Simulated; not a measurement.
# The substitutional impurity Cs_Na in Na2MoO4 (Fd-3m) at charge −1

Aim: the structure, spin and electronic states of Cs_Na in Na2MoO4 (Fd-3m) with charge −1. The model is a cell of 56 host atoms with 1 Na taken out and 1 Cs put in.

Main program and level: unnamed code; plane-wave PAW DFT, PBEsol; relaxation and single points of a defect supercell at fixed charge in a uniform background.

**1. Set-up**

The cell holds 56 atoms: 15 Na, 1 Cs, 8 Mo and 32 O. Cell: a = 9.086 Å, b = 9.086 Å, c = 9.086 Å, α = 90.0°, β = 90.0°, γ = 90.0°. It derives from Na2MoO4 (space group Fd-3m). Nearest the centre at fractional (0.375, 0.625, 0.875): Cs14 at 0.00 Å, O25 at 2.39 Å, O44 at 2.39 Å, O34 at 2.39 Å, O54 at 2.39 Å, O50 at 2.39 Å, O30 at 2.39 Å, Na7 at 3.21 Å. The cell carries charge −1.

Screening for the image-charge correction: ε∞ = 2.94, ε0 = 6.43, from a response run on this crystal (DFPT, PBEsol) at that run's own cell.

The cell's shortest repeat is 9.1 Å.

Spin is on, and the cell's moment is fixed at 1 μB.

**2. Geometry, PBEsol**

Random displacements of about 0.05 Å break the site symmetry at the start, so that the relaxation can reach a distorted minimum if there is one. Forces are taken at one point at (¼, ¼, ¼). The cell holds 1 electron more than the neutral one, with a uniform background that keeps it neutral on the whole. The electron count is odd, so at least one spin is unpaired; this run locks the moment at 1 μB.

qm1_M1.relax/input.yaml

```yaml
crystal:
  lattice:
    - [9.08573038, 0.0, 0.0]
    - [0.0, 9.08573038, 0.0]
    - [0.0, 0.0, 9.08573038]
  atoms:
    - { symbol: Na, position: [0.125, 0.125, 0.125] }
    - { symbol: Na, position: [0.125, 0.625, 0.625] }
    - { symbol: Na, position: [0.625, 0.125, 0.625] }
    - { symbol: Na, position: [0.625, 0.625, 0.125] }
    - { symbol: Na, position: [0.125, 0.375, 0.375] }
    - { symbol: Na, position: [0.125, 0.875, 0.875] }
    - { symbol: Na, position: [0.625, 0.375, 0.875] }
    - { symbol: Na, position: [0.625, 0.875, 0.375] }
    - { symbol: Na, position: [0.375, 0.375, 0.125] }
    - { symbol: Na, position: [0.375, 0.875, 0.625] }
    - { symbol: Na, position: [0.875, 0.375, 0.625] }
    - { symbol: Na, position: [0.875, 0.875, 0.125] }
    - { symbol: Na, position: [0.375, 0.125, 0.375] }
    - { symbol: Cs, position: [0.375, 0.625, 0.875] }
    - { symbol: Na, position: [0.875, 0.125, 0.875] }
    - { symbol: Na, position: [0.875, 0.625, 0.375] }
    - { symbol: Mo, position: [0.0, 0.0, 0.5] }
    - { symbol: Mo, position: [0.0, 0.5, 0.0] }
    - { symbol: Mo, position: [0.5, 0.0, 0.0] }
    - { symbol: Mo, position: [0.5, 0.5, 0.5] }
    - { symbol: Mo, position: [0.25, 0.25, 0.75] }
    - { symbol: Mo, position: [0.25, 0.75, 0.25] }
    - { symbol: Mo, position: [0.75, 0.25, 0.25] }
    - { symbol: Mo, position: [0.75, 0.75, 0.75] }
    - { symbol: O, position: [0.36275759, 0.36275759, 0.86275759] }
    - { symbol: O, position: [0.36275759, 0.86275759, 0.36275759] }
    - { symbol: O, position: [0.86275759, 0.36275759, 0.36275759] }
    - { symbol: O, position: [0.86275759, 0.86275759, 0.86275759] }
    - { symbol: O, position: [0.38724241, 0.11275759, 0.11275759] }
    - { symbol: O, position: [0.38724241, 0.61275759, 0.61275759] }
    - { symbol: O, position: [0.88724241, 0.11275759, 0.61275759] }
    - { symbol: O, position: [0.88724241, 0.61275759, 0.11275759] }
    - { symbol: O, position: [0.11275759, 0.11275759, 0.38724241] }
    - { symbol: O, position: [0.11275759, 0.61275759, 0.88724241] }
    - { symbol: O, position: [0.61275759, 0.11275759, 0.88724241] }
    - { symbol: O, position: [0.61275759, 0.61275759, 0.38724241] }
    - { symbol: O, position: [0.11275759, 0.38724241, 0.11275759] }
    - { symbol: O, position: [0.11275759, 0.88724241, 0.61275759] }
    - { symbol: O, position: [0.61275759, 0.38724241, 0.61275759] }
    - { symbol: O, position: [0.61275759, 0.88724241, 0.11275759] }
    - { symbol: O, position: [0.13724241, 0.13724241, 0.86275759] }
    - { symbol: O, position: [0.13724241, 0.63724241, 0.36275759] }
    - { symbol: O, position: [0.63724241, 0.13724241, 0.36275759] }
    - { symbol: O, position: [0.63724241, 0.63724241, 0.86275759] }
    - { symbol: O, position: [0.13724241, 0.36275759, 0.63724241] }
    - { symbol: O, position: [0.13724241, 0.86275759, 0.13724241] }
    - { symbol: O, position: [0.63724241, 0.36275759, 0.13724241] }
    - { symbol: O, position: [0.63724241, 0.86275759, 0.63724241] }
    - { symbol: O, position: [0.38724241, 0.38724241, 0.38724241] }
    - { symbol: O, position: [0.38724241, 0.88724241, 0.88724241] }
    - { symbol: O, position: [0.88724241, 0.38724241, 0.88724241] }
    - { symbol: O, position: [0.88724241, 0.88724241, 0.38724241] }
    - { symbol: O, position: [0.36275759, 0.13724241, 0.63724241] }
    - { symbol: O, position: [0.36275759, 0.63724241, 0.13724241] }
    - { symbol: O, position: [0.86275759, 0.13724241, 0.13724241] }
    - { symbol: O, position: [0.86275759, 0.63724241, 0.63724241] }
  host:
    repeats: [1, 1, 1]
    atoms:
      - { symbol: Na, position: [0.125, 0.125, 0.125] }
      - { symbol: Na, position: [0.125, 0.625, 0.625] }
      # ... 54 more atoms of the perfect host
total_charge: -1
basis:
  ecutwfc: 420
  xc_grid: 2
hamiltonian:
  xc: pbesol
kpoints:
  mp_grid: { grid: [1, 1, 1], shift: [0.25, 0.25, 0.25] }
magnetization:
  spin_polarized: true
  initial_magnetization: 1
  spin_locking: { lock_magnetization: hard }
scf:
  occupations: { method: fixed }
  max_iter: 100
output:
  forces: true
  charged_corrections:
    epsilon: 2.94
    static_epsilon: 6.43
    defect_position: [0.375, 0.625, 0.875]
relax:
  f_tol: 0.02
  max_steps: 80
  random_displacement: { amplitude: 0.05, seed: 3923 }
checkpoint:
  write: "../qm1_M1.relax.run"
  compress: false
  write_wavefunctions: true
  write_every: 100000
```

Started as:

```bash
$ dft run input.yaml --threads 4 --pin off --max-ram 7536MiB --backend cpu --events-out ev --progress --plain --runs-dir out
```

Numbers of over 12 decimals in the logs are rounded to 6 here.

The program printed:

```text
[... repeated set-up lines and file paths are left out, and long positions are rounded to six places ...]
Engine: dft, aarch64-unknown-linux-gnu
Pseudopotentials: kind: paw
Pseudopotential: Na, paw, valence charge 9, recommended cutoff 420 eV (normal), Na.paw
Pseudopotential: Cs, paw, valence charge 9, recommended cutoff 420 eV (normal), Cs.paw
Pseudopotential: Mo, paw, valence charge 14, recommended cutoff 420 eV (normal), Mo.paw
Pseudopotential: O, paw, valence charge 6, recommended cutoff 420 eV (normal), O.paw
Functional definition: PBEsol
  exchange = pbesol_x
  correlation = pbesol_c
Crystal: 56 atoms, lattice volume = 750.032 Å³
Basis set: ecut = 420 eV, 14771 PW (Γ), exchange–correlation on 128×128×128 points (8 copies of the dense FFT grid, shifted against one another)
Bands: 281, of which v1, the nominal top of the filled ones, is band 225 counted from 1 (224 counted from 0)
Symmetry: 1 space group operations
k-points: 1
Non-local potential: Na, projectors of the file, l = 0: 3, l = 1: 2, l = 2: 1
Non-local potential: Cs, projectors of the file, l = 0: 3, l = 1: 2, l = 2: 2, l = 3: 2
Non-local potential: Mo, projectors of the file, l = 0: 3, l = 1: 2, l = 2: 2, l = 3: 1
Non-local potential: O, projectors of the file, l = 0: 2, l = 1: 2, l = 2: 1
PAW form: soft (Blöchl's): semilocal exchange-correlation on the pseudo side does not see the compensation charge
PAW frozen core: Na, regenerated for the run's functional, and the local potential with it (the file was generated under x = pbe(κ = 0.804, μ = 0.219515), c = pbe(β = 0.066725))
PAW frozen core: Cs, regenerated for the run's functional, and the local potential with it (the file was generated under x = pbe(κ = 0.804, μ = 0.219515), c = pbe(β = 0.066725))
PAW frozen core: Mo, regenerated for the run's functional, and the local potential with it (the file was generated under x = pbe(κ = 0.804, μ = 0.219515), c = pbe(β = 0.066725))
PAW frozen core: O, regenerated for the run's functional, and the local potential with it (the file was generated under x = pbe(κ = 0.804, μ = 0.219515), c = pbe(β = 0.066725))
PAW one-centre angular grid: Na, 110 points (default); XC on 64 Gauss nodes
PAW one-centre angular grid: Cs, 194 points (default); XC on 64 Gauss nodes
PAW one-centre angular grid: Mo, 590 points (default); XC on 64 Gauss nodes
PAW one-centre angular grid: O, 110 points (default); XC on 64 Gauss nodes
Initial density: superposition of atomic densities (chi_scale 0.1, normalization cell, long waves kept (reshape's long-wave potential 0.07 eV rms))
Starting moments: Σ|m| = 1 μB on 56 of 56 sites
Initial wavefunctions: pseudopotential atomic-orbital guess
Functional: x = pbesol(κ = 0.804, μ = 0.123457), c = pbesol(β = 0.046)
[...]
Spin contamination: 0.0009 ħ² per cell (⟨S²⟩ above its minimum at these occupations)
Per-site moments (μB) at R_I (Å): [(0.000873041, 0.969021), (0.00123497, 0.961604), (0.00034318, 0.979006), [... 53 left out ...]
Free energy (F): -84874.138830 eV
Harris-Foulkes:  -84874.138832 eV  (|F-HF|=2.01e-6)
Internal energy: -84874.138830 eV  (E = F + TS)
E sigma→0 (E₀):  -84874.138830 eV
Fermi energy:    9.049646 (↑ 9.049646, ↓ 5.060998) eV
--- Per-component energies (eV) ---
  E_band       = -5203.635385
  E_kinetic    = 11079.761206
  E_local      = -40654.409299  (includes V_loc(G=0)·N_el)
  E_nonlocal   = 4466.926453
  E_hartree    = 14246.267835
  E_xc         = -4541.163521
  E_vxc        = -5691.047881  (∫ρ·V_xc dr)
  E_paw        = -38802.111927  (= ΣΔE_a)
  E_vpaw       = -2897.485740  (= ΣTr[D̂ρ^β])
  E_aug_tail   = 0.080187  (compensation charges beyond the density's cutoff)
  E_ewald      = -30673.257939
  E_core_change = 3.768174  (= ΣΔE_core)
  E_smearing   = -0.000000  (= −TS)
  E_closure    = 0.000000  (closes the sum)
  E_deformation_potential = -14.485154  (in the stress; not in F)
  Σ components = -84874.138830   (vs F -84874.138830, Δ=0.00e0)
--- Forces (eV/Å), atoms counted from 1 ---
  atom   1  Na     0.08323709     0.04492221     0.09788564
  atom   2  Na    -0.04951202     0.05932745    -0.18447912
  [... 3 atoms left out ...]
  atom   6  Na    -0.17071971     0.02684760     0.05234427
  [... 3 atoms left out ...]
  atom  10  Na    -0.00674964     0.19085856    -0.12066433
  [... 3 atoms left out ...]
  atom  14  Cs    -0.13160409    -0.08047060     0.04075538
  [... 10 atoms left out ...]
  atom  25  O      0.24552822    -0.48453398     0.43044969
  [... 4 atoms left out ...]
  atom  30  O      0.20132096    -0.25356003    -1.12746106
  [... 3 atoms left out ...]
  atom  34  O     -0.72914474    -0.05350102     0.04300176
  [... 9 atoms left out ...]
  atom  44  O      0.93137898     0.14275052    -0.05024714
  [... 5 atoms left out ...]
  atom  50  O     -0.15935457     0.59602277     0.06233108
  [... 3 atoms left out ...]
  atom  54  O     -0.22620171     0.28237461     1.21746679
  [... 2 atoms left out ...]
  max |Σ_I F_I| component: 2.31e-4 eV/Å
--- Charged-cell corrections in eV (Makov–Payne, q = -1.000 e, ε = 6.430) ---
  F (periodic)     = -84874.138830  (uncorrected; the corrections below are reported, never added to it)
  E_corr1          = +0.349668  (monopole, q²α_M/2εL)
  F Makov-Payne    = -84873.789162  (F + E_corr1; no measured alignment; for a localised charge, not one spread in a band: unchecked)
  no potential alignment in this run, which stands beside a crystal: run the host's input off dft write-host-input, and read the two finished runs by dft place-levels (neither reads a slab, a wire or a sheet, whose cell leaves a vacuum)
--- Band table (eV) ---
  k-point 0 ↑: bands = ["-55.5390", "-55.4873", "-55.4865", "-55.4854", [... 273 left out ...] "14.4152", "14.5265", "14.7327", "15.0037"]
  k-point 0 ↓: bands = ["-55.4613", "-55.4470", "-55.4343", "-55.4169", [... 273 left out ...] "14.4249", "14.5358", "14.7468", "15.0188"]
End of that report.
Error: did not converge after 100 iterations: dr2 = 2.10e-1 (threshold 1.00e-4), under the density mixer `msr1`, which `scf.mixing.algorithm: auto` chose by the deck's other keys (type `scf.mixing.algorithm: msr1` to keep it); [...]
[key lines of the parts left out:]
Magnetization: 1.0000 μB (225.0000 up, 224.0000 down)
```

The job ended after 6 min (4 threads of Arm Neoverse N1, shared host; peak memory 2.1 GiB).

The run stopped without converging, so none of its numbers is a property of the system.

The program's message: “Error: did not converge after 100 iterations: dr2 = 2.10e-1 (threshold 1.00e-4), under the density mixer `msr1`, which `scf.mixing.algorithm: auto` chose by the deck's other keys (type `scf.mixing.alg …”

**3. Geometry**

Each atom starts 0.05 Å or so off its site in a random direction: a symmetric start keeps its symmetry, and would miss off-centre moves and Jahn–Teller distortions. Forces are taken at one point at (¼, ¼, ¼). The cell holds 1 electron more than the neutral one, with a uniform background that keeps it neutral on the whole. The electron count is odd, so at least one spin is unpaired; this run locks the moment at 1 μB.

The mend: a small smearing, so that levels that cross can share an electron.

qm1_M1.relax_smeared/input.yaml, as its differences from qm1_M1.relax/input.yaml of step 2:

```diff
@@ -81,3 +81,3 @@
 scf:
-  occupations: { method: fixed }
+  occupations: { method: fermi_dirac, width: 0.01 }
   max_iter: 100
@@ -94,3 +94,3 @@
 checkpoint:
-  write: "../qm1_M1.relax.run"
+  write: "../qm1_M1.relax_smeared.run"
   compress: false
```

The program printed:

```text
[...]
Crystal: 56 atoms, lattice volume = 750.032 Å³
Basis set: ecut = 420 eV, 14771 PW (Γ), exchange–correlation on 128×128×128 points (8 copies of the dense FFT grid, shifted against one another)
Bands: 281, of which v1, the nominal top of the filled ones, is band 225 counted from 1 (224 counted from 0)
Symmetry: 1 space group operations
k-points: 1
[...]
Starting moments: Σ|m| = 1 μB on 56 of 56 sites
[...]
SCF iter   1: F=—  HF=-84841.175777 eV  |F-HF|=—  |Δ(HF+E_count)|=         —  Δρ=4.31e-2 (↑4.31e-2 ↓4.27e-2)  dr2=1.04e2  dr2_m=3.26e-2  M=1.000 μB ∫|m|=1.010 μB  β_m=0.30  ethr=3.10e-3  ⟨swp⟩=5.0  Hψ=1984  notcnv=0  defer=25
[...]
SCF iter  13: F=-84871.020966 eV  HF=-84871.020966 eV  |F-HF|=2.65e-7  |Δ(HF+E_count)|=   2.45e-8  Δρ=4.02e-6 (↑4.02e-6 ↓8.54e-7)  dr2=3.23e-7  dr2_m=2.51e-8  M=1.000 μB ∫|m|=1.053 μB  ethr=2.07e-10  ⟨swp⟩=2.0  Hψ=1009  notcnv=0
SCF 1 converged in 13 iterations: F = -84871.020966 eV  dr2 = 3.23e-7
[...]
relax step   1: F+E_penalty+E_count = -84871.02096617 eV  Δ(F+E_penalty+E_count) = +0.000e0 eV  max|allowed force component| = 4.439e0 eV/Å  Δτ_max = 0.0000 Å  (13 SCF iters, dr2 threshold 1.00e-5 eV, accepted)
[... the SCF cycles and remarks between the steps are left out from here to the last step ...]
relax step   2: F+E_penalty+E_count = -84874.10666346 eV  Δ(F+E_penalty+E_count) = -3.086e0 eV  max|allowed force component| = 1.430e0 eV/Å  Δτ_max = 0.1949 Å  (14 SCF iters, dr2 threshold 1.00e-4 eV, accepted)
relax step   3: F+E_penalty+E_count = -84874.88274459 eV  Δ(F+E_penalty+E_count) = -7.761e-1 eV  max|allowed force component| = 2.242e-1 eV/Å  Δτ_max = 0.1675 Å  (10 SCF iters, dr2 threshold 1.00e-4 eV, accepted)
relax step   4: F+E_penalty+E_count = -84874.95753790 eV  Δ(F+E_penalty+E_count) = -7.479e-2 eV  max|allowed force component| = 1.230e-1 eV/Å  Δτ_max = 0.0735 Å  (10 SCF iters, dr2 threshold 3.14e-6 eV, accepted)
relax step   5: F+E_penalty+E_count = -84874.96165913 eV  Δ(F+E_penalty+E_count) = -4.121e-3 eV  max|allowed force component| = 1.095e-1 eV/Å  Δτ_max = 0.0402 Å  (10 SCF iters, dr2 threshold 9.46e-7 eV, accepted)
relax step   6: F+E_penalty+E_count = -84874.96689784 eV  Δ(F+E_penalty+E_count) = -5.239e-3 eV  max|allowed force component| = 2.722e-2 eV/Å  Δτ_max = 0.0154 Å  (8 SCF iters, dr2 threshold 3.61e-6 eV, accepted)
SCF iter   1: F=—  HF=-84874.965461 eV  |F-HF|=—  |Δ(HF+E_count)|=         —  Δρ=1.70e-4 (↑1.70e-4 ↓1.59e-4)  dr2=3.67e-4  dr2_m=1.05e-5  M=1.000 μB ∫|m|=1.059 μB  β_m=0.65  ethr=1.49e-6  ⟨swp⟩=4.0  Hψ=1352  notcnv=0  defer=82
[...]
SCF iter   8: F=-84874.967196 eV  HF=-84874.967196 eV  |F-HF|=1.59e-9  |Δ(HF+E_count)|=   2.92e-9  Δρ=2.61e-7 (↑2.61e-7 ↓1.38e-7)  dr2=1.94e-9  dr2_m=8.32e-11  M=1.000 μB ∫|m|=1.059 μB  ethr=9.10e-12  ⟨swp⟩=1.0  Hψ=1132  notcnv=0
SCF 7 converged in 8 iterations: F = -84874.967196 eV  dr2 = 1.94e-9
relax step   7: F+E_penalty+E_count = -84874.96719591 eV  Δ(F+E_penalty+E_count) = -2.981e-4 eV  max|allowed force component| = 7.635e-3 eV/Å  Δτ_max = 0.0039 Å  (8 SCF iters, accepted)
NSCF: frozen V_eff on 1 k-points
the band table was solved once a step of the walk had ended and its energy, with any forces and stress, was formed, with the checks that follow a solve (1973 applications of the Hamiltonian). They found nothing against the state; [...]
SCF converged after 8 iterations
Stability checked in part: among states of this total moment the steps that led to this state did not find it unstable. No probe was made; neither looks for a lower state of another moment (fixed_total_moment; see scf.lower_state_search)
Magnetization: 1.0000 μB (225.0000 up, 224.0000 down)
Absolute magnetization: 1.0653 μB (∫|ρ↑−ρ↓|, with the PAW one-centre terms)
[...]
Per-site moments (μB) at R_I (Å): [(0.00105819, 0.983345), (0.000512534, 0.942321), (0.00105954, 0.983408), [... 53 left out ...]
Free energy (F): -84874.967196 eV
[...]
Internal energy: -84874.965145 eV  (E = F + TS)
E sigma→0 (E₀):  -84874.966171 eV
Entropy (-TS):   -0.002050 eV (-0.037 meV/atom)
Fermi energy:    9.019126 (↑ 9.019200, ↓ 6.947877) eV
[...]
--- Forces (eV/Å), atoms counted from 1 ---
  atom   1  Na     0.00118617    -0.00010692    -0.00180232
  atom   2  Na     0.00090844    -0.00115709     0.00087620
  [... 3 atoms left out ...]
  atom   6  Na     0.00189841     0.00139970    -0.00128420
  [... 3 atoms left out ...]
  atom  10  Na    -0.00091018     0.00139032     0.00150699
  [... 3 atoms left out ...]
  atom  14  Cs    -0.00019241     0.00241885     0.00127667
  [... 10 atoms left out ...]
  atom  25  O      0.00354464    -0.00051567     0.00378344
  [... 4 atoms left out ...]
  atom  30  O      0.00016200    -0.00088695    -0.00050148
  [... 3 atoms left out ...]
  atom  34  O      0.00008556    -0.00127751     0.00094755
  [... 9 atoms left out ...]
  atom  44  O      0.00040420     0.00104968    -0.00037185
  [... 5 atoms left out ...]
  atom  50  O     -0.00281588     0.00020743    -0.00247265
  [... 3 atoms left out ...]
  atom  54  O     -0.00048690     0.00079026     0.00070552
  [... 2 atoms left out ...]
  max |Σ_I F_I| component: 4.26e-5 eV/Å
--- Charged-cell corrections in eV (Makov–Payne, q = -1.000 e, ε = 6.430) ---
[...]
E_corr1          = +0.349668  (monopole, q²α_M/2εL)
[...]
--- Band table (eV) ---
[...]
--- Relaxed structure (7 steps of the walk, 7 accepted, 0 SCFs on fresh bases) ---
  F+E_penalty+E_count = -84874.96719591 eV   max|allowed force component| = 7.635e-3 eV/Å
  atoms:
    - { symbol: Na, position: [0.128187, 0.124994, 0.121214] }
    - { symbol: Na, position: [0.120071, 0.627147, 0.620075] }
    [... 3 atoms left out ...]
    - { symbol: Na, position: [0.119775, 0.880165, 0.872105] }
    [... 3 atoms left out ...]
    - { symbol: Na, position: [0.372084, 0.880178, 0.619788] }
    [... 3 atoms left out ...]
    - { symbol: Cs, position: [0.374660, 0.624829, 0.874609] }
    [... 10 atoms left out ...]
    - { symbol: O, position: [0.373021, 0.321613, 0.873036] }
    [... 4 atoms left out ...]
    - { symbol: O, position: [0.377241, 0.622747, 0.572030] }
    [... 3 atoms left out ...]
    - { symbol: O, position: [0.072027, 0.622744, 0.877252] }
    [... 9 atoms left out ...]
    - { symbol: O, position: [0.677291, 0.627257, 0.872080] }
    [... 5 atoms left out ...]
    - { symbol: O, position: [0.376422, 0.928175, 0.876433] }
    [... 3 atoms left out ...]
    - { symbol: O, position: [0.372068, 0.627281, 0.177253] }
    [... 2 atoms left out ...]
```

Elapsed: 7 min, on 4 threads; peak memory 2.5 GiB; 27 min of CPU time.

Relaxation path:

| step | energy less that of the first step (eV) | largest force component (eV/Å) |
| --- | --- | --- |
| 1 | 0.0000 | 4.4391 |
| 2 | -3.0857 | 1.4298 |
| 3 | -3.8618 | 0.2242 |
| 4 | -3.9366 | 0.1230 |
| 5 | -3.9407 | 0.1095 |
| 6 | -3.9459 | 0.0272 |
| 7 | -3.9462 | 0.0076 |

The atoms that moved most (Å, from the sites as typed, ahead of the random displacement, the mean shift of all atoms taken out):

| atom | dx | dy | dz | length |
| --- | --- | --- | --- | --- |
| O25 | 0.096 | -0.374 | 0.096 | 0.398 |
| O50 | -0.095 | 0.372 | -0.095 | 0.396 |
| O30 | -0.088 | 0.091 | -0.367 | 0.388 |
| O34 | -0.367 | 0.091 | -0.088 | 0.388 |
| O44 | 0.367 | -0.091 | 0.088 | 0.388 |
| O54 | 0.087 | -0.090 | 0.366 | 0.387 |
| Mo21 | -0.003 | -0.133 | -0.003 | 0.133 |
| Mo19 | 0.003 | 0.132 | 0.003 | 0.132 |

The largest force component ends at 0.0076 eV/Å, within the tolerance of 0.02 eV/Å. The energy fell by 3.95 eV, counted from the randomly displaced start.

Neighbours of Cs14 at the end:

| atom | distance (Å) |
| --- | --- |
| O30 | 2.749 |
| O34 | 2.750 |
| O44 | 2.750 |
| O54 | 2.750 |
| O25 | 2.755 |
| O50 | 2.756 |
| Na2 | 3.271 |
| Na4 | 3.272 |
| Na7 | 3.277 |
| Na9 | 3.277 |
| Na10 | 3.278 |
| Na6 | 3.278 |

(Part 1 of 3 ends here.)

[Logs are printed without paths, hosts, clocks, repeated set-up lines and the standing remarks that a program may print on its own settings, such as how far it seeks lower states.]

[Hosts, paths, dates, database ids (printed as entryN), source tags and the programs' standing remarks are cut or masked in the printed files.]

[A defect's name tells the site on which it was built; relaxed atoms can leave that site.]

[For some hosts the program warned that the k-mesh of the response run may be too coarse for force constants and the static dielectric constant; such warnings are not shown here.]
